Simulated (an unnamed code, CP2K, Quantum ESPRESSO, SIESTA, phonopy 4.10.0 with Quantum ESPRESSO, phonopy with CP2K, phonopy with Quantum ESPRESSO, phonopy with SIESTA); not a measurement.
# NiTe2 (Melonite): modes at Γ in several programs

Is this structure of NiTe2 (Melonite) stable at the zone centre, and do the programs agree?

Calculated with Quantum ESPRESSO 7.5; DFT LDA, scalar-relativistic, plane waves, JTH PAW pseudopotentials (first level).

The database entry behind the starting cell differs from later determinations by our own check (c about 0.7 % long), so it need not match the best structure at ambient conditions.

## 1. The starting structure

It takes space group P-3m1 (No. 164, trigonal). The conventional cell has a = 3.861 Å, b = 3.861 Å, c = 5.297 Å, α = 90.00°, β = 90.00°, γ = 120.00°. Ni has 6 Te at 2.59 Å nearest. Nearest to Te lie 3 Ni at 2.59 Å. Farther neighbours and most contacts between anions are not listed.

Structure file:

```cif
data_structure
_symmetry_space_group_name_H-M 'P-3m1'
_symmetry_Int_Tables_number 164
_cell_length_a 3.8610
_cell_length_b 3.8610
_cell_length_c 5.2970
_cell_angle_alpha 90.000
_cell_angle_beta 90.000
_cell_angle_gamma 120.000
_cell_volume 68.38
loop_
_atom_site_label
_atom_site_type_symbol
_atom_site_symmetry_multiplicity
_atom_site_Wyckoff_symbol
_atom_site_fract_x
_atom_site_fract_y
_atom_site_fract_z
_atom_site_occupancy
Ni1 Ni 1 a 0.00000 0.00000 0.00000 1
Te1 Te 2 d 0.33333 0.66667 0.25000 1
```

## 2. A first look

A cheap run with smearing and empty bands tells whether the crystal has a gap, which sets the smearing width and the k meshes later on.

This step: DFT LDA, scalar-relativistic, plane waves, PAW; PAW set soft_1 (unnamed code).

input.yaml reads:

```yaml
crystal:
  lattice:
    - [3.861, 0.0, 0.0]
    - [-1.9305, 3.34372408, 0.0]
    - [0.0, 0.0, 5.297]
  atoms:
    - { symbol: Ni, position: [0.0, 0.0, 0.0] }
    - { symbol: Te, position: [0.33333333, 0.66666667, 0.25] }
    - { symbol: Te, position: [0.66666667, 0.33333333, 0.75] }
kpoints:
  mp_grid: { grid: [6, 6, 4] }
hamiltonian:
  xc: lda
  pseudopotentials: { kind: paw, paw: { folder: soft_1 }, xc_functional: pbe }
scf:
  occupations: { method: gaussian, width: 0.1 }
output:
  forces: true
  stress: true
  eigenvalues: true
```

Launch:

```console
$ dft run input.yaml --threads 4 --pin off --max-ram 9216MiB --backend cpu --events-out ev --progress --plain --runs-dir out
```

Numbers of over 12 decimals in the logs are rounded to 6 here.

The log of the run:

```text
Engine: dft, aarch64-unknown-linux-gnu
Pseudopotentials: kind: paw
Pseudopotential: Ni, paw, valence charge 18, recommended cutoff 420 eV (normal), soft_1/Ni.paw
Pseudopotential: Te, paw, valence charge 16, recommended cutoff 420 eV (normal), soft_1/Te.paw
Functional definition: SPW92
  exchange = slater_x
  correlation = pw_c
Crystal: 3 atoms, lattice volume = 68.385 Å³
Basis set: ecut = 420 eV, 1325 PW (Γ)
Bands: 30, of which v1, the nominal top of the filled ones, is band 25 counted from 1 (24 counted from 0)
Symmetry: 12 space group operations
Space group: P-3m1 (ITA 164), of the structure as read, at distance tolerance 4.1e-5 Å
k-points: 24 of 144
Non-local potential: Ni, projectors of the file, l = 0: 3, l = 1: 2, l = 2: 3, l = 3: 1
Non-local potential: Te, projectors of the file, l = 0: 2, l = 1: 2, l = 2: 2, l = 3: 1
[...]
E_closure    = 0.000000  (closes the sum)
  Σ components = -19428.673957   (vs F -19428.673957, Δ=0.00e0)
--- Forces (eV/Å), atoms counted from 1 ---
  atom   1  Ni     0.00000000     0.00000000     0.00000000
  atom   2  Te    -0.00000000     0.00000000    -0.44827949
  atom   3  Te     0.00000000    -0.00000000     0.44827949
  max |Σ_I F_I| component: 4.63e-18 eV/Å
--- Stress (GPa, compression-positive) ---
       -5.427116       0.000000      -0.000000
        0.000000      -5.427116       0.000000
       -0.000000      -0.000000      -5.748389
  P = ⅓ Tr σ = -5.5342 GPa (-55.342 kbar)
--- Band table (eV; the first three rows and the last of 24) ---
  k-point 0: bands = [... 21 lower, 10.2513, 12.1808, 12.1808, 12.8211, 12.8211, 14.1485, 15.4930, 17.2270, ... 1 higher]
  k-point 1: bands = [... 21 lower, 10.2428, 11.8506, 11.8506, 12.7459, 13.2293, 13.2293, 15.8704, 17.7118, ... 1 higher]
  k-point 2: bands = [... 21 lower, 10.0734, 11.1064, 11.6327, 11.6327, 13.5423, 13.5423, 16.5341, 17.3564, ... 1 higher]
  k-point 23: bands = [... 21 lower, 9.3784, 9.9381, 10.2171, 10.2171, 13.9429, 13.9429, 18.6933, 18.6933, ... 1 higher]
[key lines of the parts left out:]
SCF converged after 14 iterations
Free energy (F): -19428.673957 eV
Fermi energy:    11.905673 eV
```

Wall time 1.1 s (4 threads of Arm Neoverse V2, shared host); peak memory 0.35 GiB.

Numbers from this step:

```
pressure          : -5.534 GPa
volume per atom   : 22.79 Å³
gap on the k-mesh : 0 eV
```

No gap opens on this mesh, so smearing is kept; the start stands at -5.5 GPa.

## 3. The level's own cell, Quantum ESPRESSO LDA

A level has its own equilibrium cell, which is sought here; levels that aren't relaxed below take the first one's cell. Plane waves with JTH PAW potentials: the basis doesn't move with the atoms and converges with the cutoff.

This step: DFT LDA, scalar-relativistic, plane waves, JTH PAW pseudopotentials (Quantum ESPRESSO 7.5).

relax.py reads:

```python
import os
import numpy as np
from ase.io import read, write
from ase.calculators.espresso import Espresso, EspressoProfile
from ase.constraints import FixSymmetry
from ase.optimize import BFGS
from ase.filters import FrechetCellFilter

def calculator(label):
    return Espresso(profile=EspressoProfile(command='mpirun -n 4 pw.x -nk 4', pseudo_dir=os.path.abspath('pseudo')), directory=label,
                    pseudopotentials={'Ni': 'Ni.upf', 'Te': 'Te.upf'}, kpts=(12, 12, 8),
                    input_data=dict(ecutwfc=68.0, ecutrho=340.0, occupations='smearing', smearing='fd', degauss=0.00735, conv_thr=1e-10,
                                    mixing_beta=0.7, electron_maxstep=200, tprnfor=True, tstress=True, disk_io='none'))

atoms = read('POSCAR')
atoms.set_constraint(FixSymmetry(atoms, symprec=1e-3))
atoms.calc = calculator('relax')
opt = BFGS(FrechetCellFilter(atoms), trajectory='relax.traj')
if not opt.run(fmax=0.002, steps=80):
    raise RuntimeError('relaxation not converged')
print('cell', atoms.cell.cellpar().round(4), 'volume per atom', round(atoms.get_volume() / len(atoms), 4))
```

POSCAR reads:

```
Ni Te
 1.0000000000000000
     3.8610000000000002    0.0000000000000000    0.0000000000000000
    -1.9305000000000001    3.3437240799999999    0.0000000000000000
     0.0000000000000000    0.0000000000000000    5.2969999999999997
 Ni  Te 
   1   2
Direct
  0.0000000000000000  0.0000000000000000  0.0000000000000000
  0.3333333299999999  0.6666666700000000  0.2500000000000000
  0.6666666699999999  0.3333333300000000  0.7499999999999999
```

Launch:

```console
$ python relax.py
```

The log of the run:

```text
[banners, grids, parts of the stress and lines that vanish by symmetry left out]
[clock times left out]
Step          Energy          fmax
BFGS:    0   -15330.928151        0.847660
BFGS:    1   -15330.948706        0.703653
BFGS:    2   -15330.966663        0.319458
BFGS:    3   -15330.970208        0.260676
[...]
BFGS:   11   -15330.974189        0.015875
BFGS:   12   -15330.974665        0.001565
cell [  3.7995   3.7995   5.0454  90.      90.     120.    ] volume per atom 21.0264
```

Step by step:

| step | energy less that of the first step (eV) | largest force (eV/Å) | volume (Å³) |
| --- | --- | --- | --- |
| 1 | 0.0000 | 0.2636 | 68.38 |
| 2 | -0.0206 | 0.1533 | 67.59 |
| 3 | -0.0385 | 0.3262 | 64.42 |
| 4 | -0.0421 | 0.2662 | 64.52 |
| 5 | -0.0494 | 0.0526 | 64.26 |
| 6 | -0.0473 | 0.0547 | 63.61 |
| 7 | -0.0449 | 0.0546 | 63.24 |
| 8 | -0.0436 | 0.0305 | 63.05 |
| 9 | -0.0430 | 0.0006 | 62.92 |
| 10 | -0.0432 | 0.0293 | 62.83 |
| 11 | -0.0446 | 0.0306 | 62.90 |
| 12 | -0.0460 | 0.0119 | 63.03 |
| 13 | -0.0465 | 0.0016 | 63.08 |

| conventional cell, symmetrised | before | after | change |
| --- | --- | --- | --- |
| a (Å) | 3.861 | 3.800 | -1.6 % |
| b (Å) | 3.861 | 3.800 | -1.6 % |
| c (Å) | 5.297 | 5.045 | -4.7 % |
| volume (Å³/atom) | 22.79 | 21.03 | -7.8 % |

The atoms that moved most (Å, as changes of fractional coordinates times the final cell):

| atom | dx | dy | dz | length |
| --- | --- | --- | --- | --- |
| Te2 | 0.000 | 0.000 | 0.034 | 0.034 |
| Te3 | 0.000 | 0.000 | -0.034 | 0.034 |

Final coordinates:

```
CELL_PARAMETERS angstrom
3.79953 0.00000 0.00000
-1.89976 3.29049 0.00000
0.00000 0.00000 5.04541
ATOMIC_POSITIONS crystal
Ni 0.00000 0.00000 0.00000
Te 0.33333 0.66667 0.25666
Te 0.66667 0.33333 0.74334
```

Numbers from this step:

* volume per atom: 21.03 Å³

The cutoff is raised for this step, since the stress converges more slowly than the forces and a low one would shrink the cell.

## 4. Forces on displaced atoms, Quantum ESPRESSO LDA (own cell)

At the zone centre all cells move alike, so single atoms of the unit cell are moved, by 0.03 Å along the few directions that symmetry leaves unlike.

forces.py reads:

```python
import os
import numpy as np
from ase.io import read, write
from ase.calculators.espresso import Espresso, EspressoProfile
from glob import glob

def calculator(label):
    return Espresso(profile=EspressoProfile(command='mpirun -n 4 pw.x -nk 4', pseudo_dir=os.path.abspath('pseudo')), directory=label,
                    pseudopotentials={'Ni': 'Ni.upf', 'Te': 'Te.upf'}, kpts=(12, 12, 8),
                    input_data=dict(ecutwfc=50.0, ecutrho=250.0, occupations='smearing', smearing='fd', degauss=0.00735, conv_thr=1e-10,
                                    mixing_beta=0.7, electron_maxstep=200, tprnfor=True, tstress=False, disk_io='none'))

forces = []
for name in sorted(glob('POSCAR-*')):
    atoms = read(name, format='vasp')
    atoms.calc = calculator(name.replace('POSCAR', 'disp'))
    forces.append(atoms.get_forces())
    print(name, 'energy', round(atoms.get_potential_energy(), 6), 'eV  largest force', round(float(abs(forces[-1]).max()), 5), 'eV/A', flush=True)
np.save('forces.npy', np.array(forces))
```

POSCAR reads:

```
Ni Te
 1.0000000000000000
     3.7995260855997230    0.0000000000000000    0.0000000000000000
    -1.8997630677998616    3.2904860980372503    0.0000000000000000
     0.0000000000000000    0.0000000000000000    5.0454089999999994
 Ni  Te 
   1   2
Direct
  0.0000000000000000  0.0000000000000000  0.0000000000000000
  0.3333333333333333  0.6666666666666666  0.2566604000000001
  0.6666666666666666  0.3333333333333333  0.7433396000000001
```

displace.py reads:

```python
import phonopy
from phonopy.interface.calculator import read_crystal_structure, write_supercells_with_displacements

cell, info = read_crystal_structure('POSCAR', interface_mode='vasp')
ph = phonopy.Phonopy(cell, supercell_matrix=[1, 1, 1], primitive_matrix='P')
ph.generate_displacements(distance=0.03)
write_supercells_with_displacements('vasp', ph.supercell, ph.supercells_with_displacements)
ph.save('phonopy_disp.yaml')
print(len(ph.supercells_with_displacements), 'displaced supercells of', len(ph.supercell), 'atoms')
```

Launch:

```console
$ python displace.py
$ python forces.py
```

The log of the run:

```text
POSCAR-001 energy -15330.604089 eV  largest force 0.20074 eV/A
POSCAR-002 energy -15330.605167 eV  largest force 0.18199 eV/A
POSCAR-003 energy -15330.605073 eV  largest force 0.18951 eV/A
```

The largest force components lie between 0.18 and 0.20 eV/Å. The forces are taken at 50 Ry, well under the cutoff of the relaxation, so they carry a larger basis error.

## 5. Force constants by phonopy, Quantum ESPRESSO LDA (own cell)

Forces over shifts give the constants, symmetry fills in the rest, and the drift of the forces is removed so that the acoustic modes vanish at Γ.

phonons.py reads:

```python
import numpy as np
import phonopy

ph = phonopy.load('phonopy_disp.yaml', produce_fc=False, is_nac=False)
f = np.load('forces.npy')
ph.forces = f - f.mean(axis=1, keepdims=True)
ph.produce_force_constants()
ph.symmetrize_force_constants()
ph.run_qpoints([[0, 0, 0]])
print('THz', np.round(ph.qpoints.frequencies[0], 3))
ph.set_irreps([0, 0, 0], degeneracy_tolerance=0.05)
ph.show_irreps()
```

Launch:

```console
$ python phonons.py
```

The log of the run:

```text
THz [-0.     0.     0.     2.868  2.868  4.654  6.551  7.098  7.098]

-------------------------------
  Irreducible representations
-------------------------------
q-point: [0. 0. 0.]
Point group: -3m
Point group at q-point: -3m

Original rotation matrices:

     1         2         3         4         5         6
 --------  --------  --------  --------  --------  --------
  1  0  0  -1  0  0   0 -1  0   0  1  0  -1  1  0   1 -1  0
  0  1  0   0 -1  0   1 -1  0  -1  1  0  -1  0  0   1  0  0
  0  0  1   0  0 -1   0  0  1   0  0 -1   0  0  1   0  0 -1

     7         8         9        10        11        12
 --------  --------  --------  --------  --------  --------
  0  1  0   0 -1  0   1 -1  0  -1  1  0  -1  0  0   1  0  0
  1  0  0  -1  0  0   0 -1  0   0  1  0  -1  1  0   1 -1  0
  0  0 -1   0  0  1   0  0 -1   0  0  1   0  0 -1   0  0  1

Transformation matrix:

 1.000  0.000  0.000
 0.000  1.000  0.000
 0.000  0.000  1.000

Rotation matrices after transformation matrix:

     E         i        C3        S6        C3        S6
 --------  --------  --------  --------  --------  --------
  1  0  0  -1  0  0   0 -1  0   0  1  0  -1  1  0   1 -1  0
  0  1  0   0 -1  0   1 -1  0  -1  1  0  -1  0  0   1  0  0
  0  0  1   0  0 -1   0  0  1   0  0 -1   0  0  1   0  0 -1

    C2'       sgd       C2'       sgd       C2'       sgd
 --------  --------  --------  --------  --------  --------
  0  1  0   0 -1  0   1 -1  0  -1  1  0  -1  0  0   1  0  0
  1  0  0  -1  0  0   0 -1  0   0  1  0  -1  1  0   1 -1  0
  0  0 -1   0  0  1   0  0 -1   0  0  1   0  0 -1   0  0  1

Character table:

  1 (  -0.000): Not found. Try adjusting tolerance value in IRREPS.
    ( 3,   0.0) ( 3, 180.0) ( 0,   0.0) ( 0,   0.0) ( 0,   0.0) ( 0,   0.0)
    ( 1, 180.0) ( 1,   0.0) ( 1, 180.0) ( 1,   0.0) ( 1, 180.0) ( 1,   0.0)

  4 (   2.868): Eg
    ( 2,   0.0) ( 2,   0.0) ( 1, 180.0) ( 1, 180.0) ( 1, 180.0) ( 1, 180.0)
    ( 0,   0.0) ( 0,   0.0) ( 0,   0.0) ( 0,   0.0) ( 0,   0.0) ( 0,   0.0)

  6 (   4.654): A1g
    ( 1,   0.0) ( 1,   0.0) ( 1,   0.0) ( 1,   0.0) ( 1,   0.0) ( 1,   0.0)
    ( 1,   0.0) ( 1,   0.0) ( 1,   0.0) ( 1,   0.0) ( 1,   0.0) ( 1,   0.0)

  7 (   6.551): A2u
    ( 1,   0.0) ( 1, 180.0) ( 1,   0.0) ( 1, 180.0) ( 1,   0.0) ( 1, 180.0)
    ( 1, 180.0) ( 1,   0.0) ( 1, 180.0) ( 1,   0.0) ( 1, 180.0) ( 1,   0.0)

  8 (   7.098): Eu
    ( 2,   0.0) ( 2, 180.0) ( 1, 180.0) ( 1,   0.0) ( 1, 180.0) ( 1,   0.0)
    ( 0,   0.0) ( 0,   0.0) ( 0,   0.0) ( 0,   0.0) ( 0,   0.0) ( 0,   0.0)
```

Numbers from this step:

* highest optical zone-centre mode (no LO-TO term): 236.8 cm⁻¹
* lowest optical zone-centre mode: 95.66 cm⁻¹

No LO-TO term; unit eigenvectors of the mass-weighted matrix. Modes at Γ, with each element's share of the kinetic energy:

| mode | frequency (cm⁻¹) | Ni % | Te % |
| --- | --- | --- | --- |
| 1 | 0.0 | 19 | 81 |
| 2 | 0.0 | 19 | 81 |
| 3 | 0.0 | 19 | 81 |
| 4 | 95.7 | 0 | 100 |
| 5 | 95.7 | 0 | 100 |
| 6 | 155.2 | 0 | 100 |
| 7 | 218.5 | 81 | 19 |
| 8 | 236.8 | 81 | 19 |
| 9 | 236.8 | 81 | 19 |

Displacements in mode 4 (95.7 cm⁻¹), the largest set to 1:
```
Ni1  0.00  0.00  0.00
Te2 -0.64 -1.00  0.00
Te3  0.64  1.00  0.00
```

Displacements in mode 6 (155.2 cm⁻¹), the largest set to 1:
```
Ni1  0.00  0.00  0.00
Te2  0.00  0.00  1.00
Te3  0.00  0.00 -1.00
```

The lowest optical mode at Γ lies at 96 cm⁻¹.

## 6. The level's own cell, SIESTA LDA SZP

A level has its own equilibrium cell, which is sought here; levels that aren't relaxed below take the first one's cell. Strictly confined atomic orbitals (SZP) keep the basis small; forces then carry an error of the basis and a ripple from the real-space grid.

This step: DFT LDA, numerical atomic orbitals (SZP), PseudoDojo norm-conserving pseudopotentials converted to PSML (SIESTA 5.4.2).

relax.py reads:

```python
import os
import numpy as np
from ase.io import read, write
from ase.units import Rydberg
from ase.calculators.siesta import Siesta
from ase.calculators.siesta.parameters import Species
from ase.constraints import FixSymmetry
from ase.optimize import BFGS
from ase.filters import FrechetCellFilter

def calculator(label):
    return Siesta(label='siesta', directory=label, command='mpirun -n 4 siesta < PREFIX.fdf > PREFIX.out', xc='PW92', basis_set='SZP',
                  energy_shift=0.01 * Rydberg, mesh_cutoff=800 * Rydberg, spin='non-polarized', pseudo_path=os.path.abspath('pseudo'), symlink_pseudos=True,
                  species=[Species(symbol=e, basis_set='SZP', pseudopotential=e + '.psml') for e in ['Ni', 'Te']],
                  fdf_arguments={'kgrid.MonkhorstPack': ['12 0 0 0.0', '0 12 0 0.0', '0 0 8 0.0'], 'SCF.DM.Tolerance': 1e-6, 'MaxSCFIterations': 200, 'SCF.MustConverge': True,
                                 'ElectronicTemperature': '0.1 eV', 'SCF.Mixer.Weight': 0.2, 'SCF.Mixer.History': 8, 'Diag.ParallelOverK': True,
                                 'Grid.CellSampling': ['0.5 0.5 0.0', '0.5 0.0 0.5', '0.0 0.5 0.5']})

atoms = read('POSCAR')
atoms.set_constraint(FixSymmetry(atoms, symprec=1e-3))
atoms.calc = calculator('relax')
opt = BFGS(FrechetCellFilter(atoms), trajectory='relax.traj')
if not opt.run(fmax=0.002, steps=80):
    raise RuntimeError('relaxation not converged')
print('cell', atoms.cell.cellpar().round(4), 'volume per atom', round(atoms.get_volume() / len(atoms), 4))
```

POSCAR is that of step 4.

Launch:

```console
$ python relax.py
```

The log of the run:

```text
[clock times left out]
Step          Energy          fmax
BFGS:    0   -10253.211538        0.309284
BFGS:    1   -10253.215044        0.241983
BFGS:    2   -10253.220561        0.131064
BFGS:    3   -10253.221219        0.123918
BFGS:    4   -10253.223647        0.088733
BFGS:    5   -10253.224202        0.062089
[...]
BFGS:    9   -10253.224846        0.011560
BFGS:   10   -10253.224859        0.002589
BFGS:   11   -10253.224859        0.000334
cell [  3.7698   3.7698   5.1402  90.      90.     120.    ] volume per atom 21.088
```

The steps of the relaxation:

| step | energy less that of the first step (eV) | largest force (eV/Å) | volume (Å³) |
| --- | --- | --- | --- |
| 1 | 0.0000 | 0.3093 | 63.08 |
| 2 | -0.0035 | 0.2272 | 63.17 |
| 3 | -0.0090 | 0.0246 | 63.42 |
| 4 | -0.0097 | 0.0467 | 63.40 |
| 5 | -0.0121 | 0.0876 | 63.16 |
| 6 | -0.0127 | 0.0612 | 63.03 |
| 7 | -0.0129 | 0.0276 | 63.00 |
| 8 | -0.0131 | 0.0042 | 63.03 |
| 9 | -0.0132 | 0.0154 | 63.14 |
| 10 | -0.0133 | 0.0114 | 63.23 |
| 11 | -0.0133 | 0.0025 | 63.26 |
| 12 | -0.0133 | 0.0003 | 63.26 |

| conventional cell, symmetrised | before | after | change |
| --- | --- | --- | --- |
| a (Å) | 3.800 | 3.770 | -0.8 % |
| b (Å) | 3.800 | 3.770 | -0.8 % |
| c (Å) | 5.045 | 5.140 | +1.9 % |
| volume (Å³/atom) | 21.03 | 21.09 | +0.3 % |

The atoms that moved most (Å, as changes of fractional coordinates times the final cell):

| atom | dx | dy | dz | length |
| --- | --- | --- | --- | --- |
| Te2 | 0.000 | 0.000 | 0.018 | 0.018 |
| Te3 | 0.000 | 0.000 | -0.018 | 0.018 |

Final coordinates:

```
CELL_PARAMETERS angstrom
3.76984 0.00000 0.00000
-1.88492 3.26477 0.00000
0.00000 0.00000 5.14021
ATOMIC_POSITIONS crystal
Ni 0.00000 0.00000 0.00000
Te 0.33333 0.66667 0.26010
Te 0.66667 0.33333 0.73990
```

Numbers from this step:

```
volume per atom : 21.09 Å³
```

Its volume is 0.3 % above that of the first level.

## 7. Displaced cells, SIESTA LDA SZP (own cell)

forces.py reads:

```python
import os
import numpy as np
from ase.io import read, write
from ase.units import Rydberg
from ase.calculators.siesta import Siesta
from ase.calculators.siesta.parameters import Species
from glob import glob

def calculator(label):
    return Siesta(label='siesta', directory=label, command='mpirun -n 4 siesta < PREFIX.fdf > PREFIX.out', xc='PW92', basis_set='SZP',
                  energy_shift=0.01 * Rydberg, mesh_cutoff=800 * Rydberg, spin='non-polarized', pseudo_path=os.path.abspath('pseudo'), symlink_pseudos=True,
                  species=[Species(symbol=e, basis_set='SZP', pseudopotential=e + '.psml') for e in ['Ni', 'Te']],
                  fdf_arguments={'kgrid.MonkhorstPack': ['12 0 0 0.0', '0 12 0 0.0', '0 0 8 0.0'], 'SCF.DM.Tolerance': 1e-6, 'MaxSCFIterations': 200, 'SCF.MustConverge': True,
                                 'ElectronicTemperature': '0.1 eV', 'SCF.Mixer.Weight': 0.2, 'SCF.Mixer.History': 8, 'Diag.ParallelOverK': True,
                                 'Grid.CellSampling': ['0.5 0.5 0.0', '0.5 0.0 0.5', '0.0 0.5 0.5']})

forces = []
for name in sorted(glob('POSCAR-*')):
    atoms = read(name, format='vasp')
    atoms.calc = calculator(name.replace('POSCAR', 'disp'))
    forces.append(atoms.get_forces())
    print(name, 'energy', round(atoms.get_potential_energy(), 6), 'eV  largest force', round(float(abs(forces[-1]).max()), 5), 'eV/A', flush=True)
np.save('forces.npy', np.array(forces))
```

POSCAR reads:

```
Ni Te
 1.0000000000000000
     3.7698356013331296    0.0000000000000000    0.0000000000000000
    -1.8849178006665648    3.2647733988454757    0.0000000000000000
     0.0000000000000000    0.0000000000000000    5.1402089000000002
 Ni  Te 
   1   2
Direct
  0.0000000000000000  0.0000000000000000  0.0000000000000000
  0.3333333333333334  0.6666666666666667  0.2601045000000000
  0.6666666666666666  0.3333333333333334  0.7398955000000000
```

displace.py is that of step 4.

Launch:

```console
$ python displace.py
$ python forces.py
```

The log of the run:

```text
POSCAR-001 energy -10253.167151 eV  largest force 0.19924 eV/A
POSCAR-002 energy -10253.166984 eV  largest force 0.21983 eV/A
POSCAR-003 energy -10253.168105 eV  largest force 0.22945 eV/A
```

Hardware: 4 MPI ranks.

Numbers from this step:

| Item | Value |
| --- | --- |
| net force left over, by displaced cell | 4.40e-4, 5.00e-5, 2.30e-4 eV/Å |

The largest force components lie between 0.20 and 0.23 eV/Å.

(Part 1 of 2 ends here.)

[Host names and launcher messages were left out of these logs when they were recorded.]

[Logs are printed without paths, hosts, clocks, repeated set-up lines and the standing remarks that a program may print on its own settings, such as how far it seeks lower states.]

[Hosts, paths, dates, database ids (printed as entryN), source tags and the programs' standing remarks are cut or masked in the printed files.]
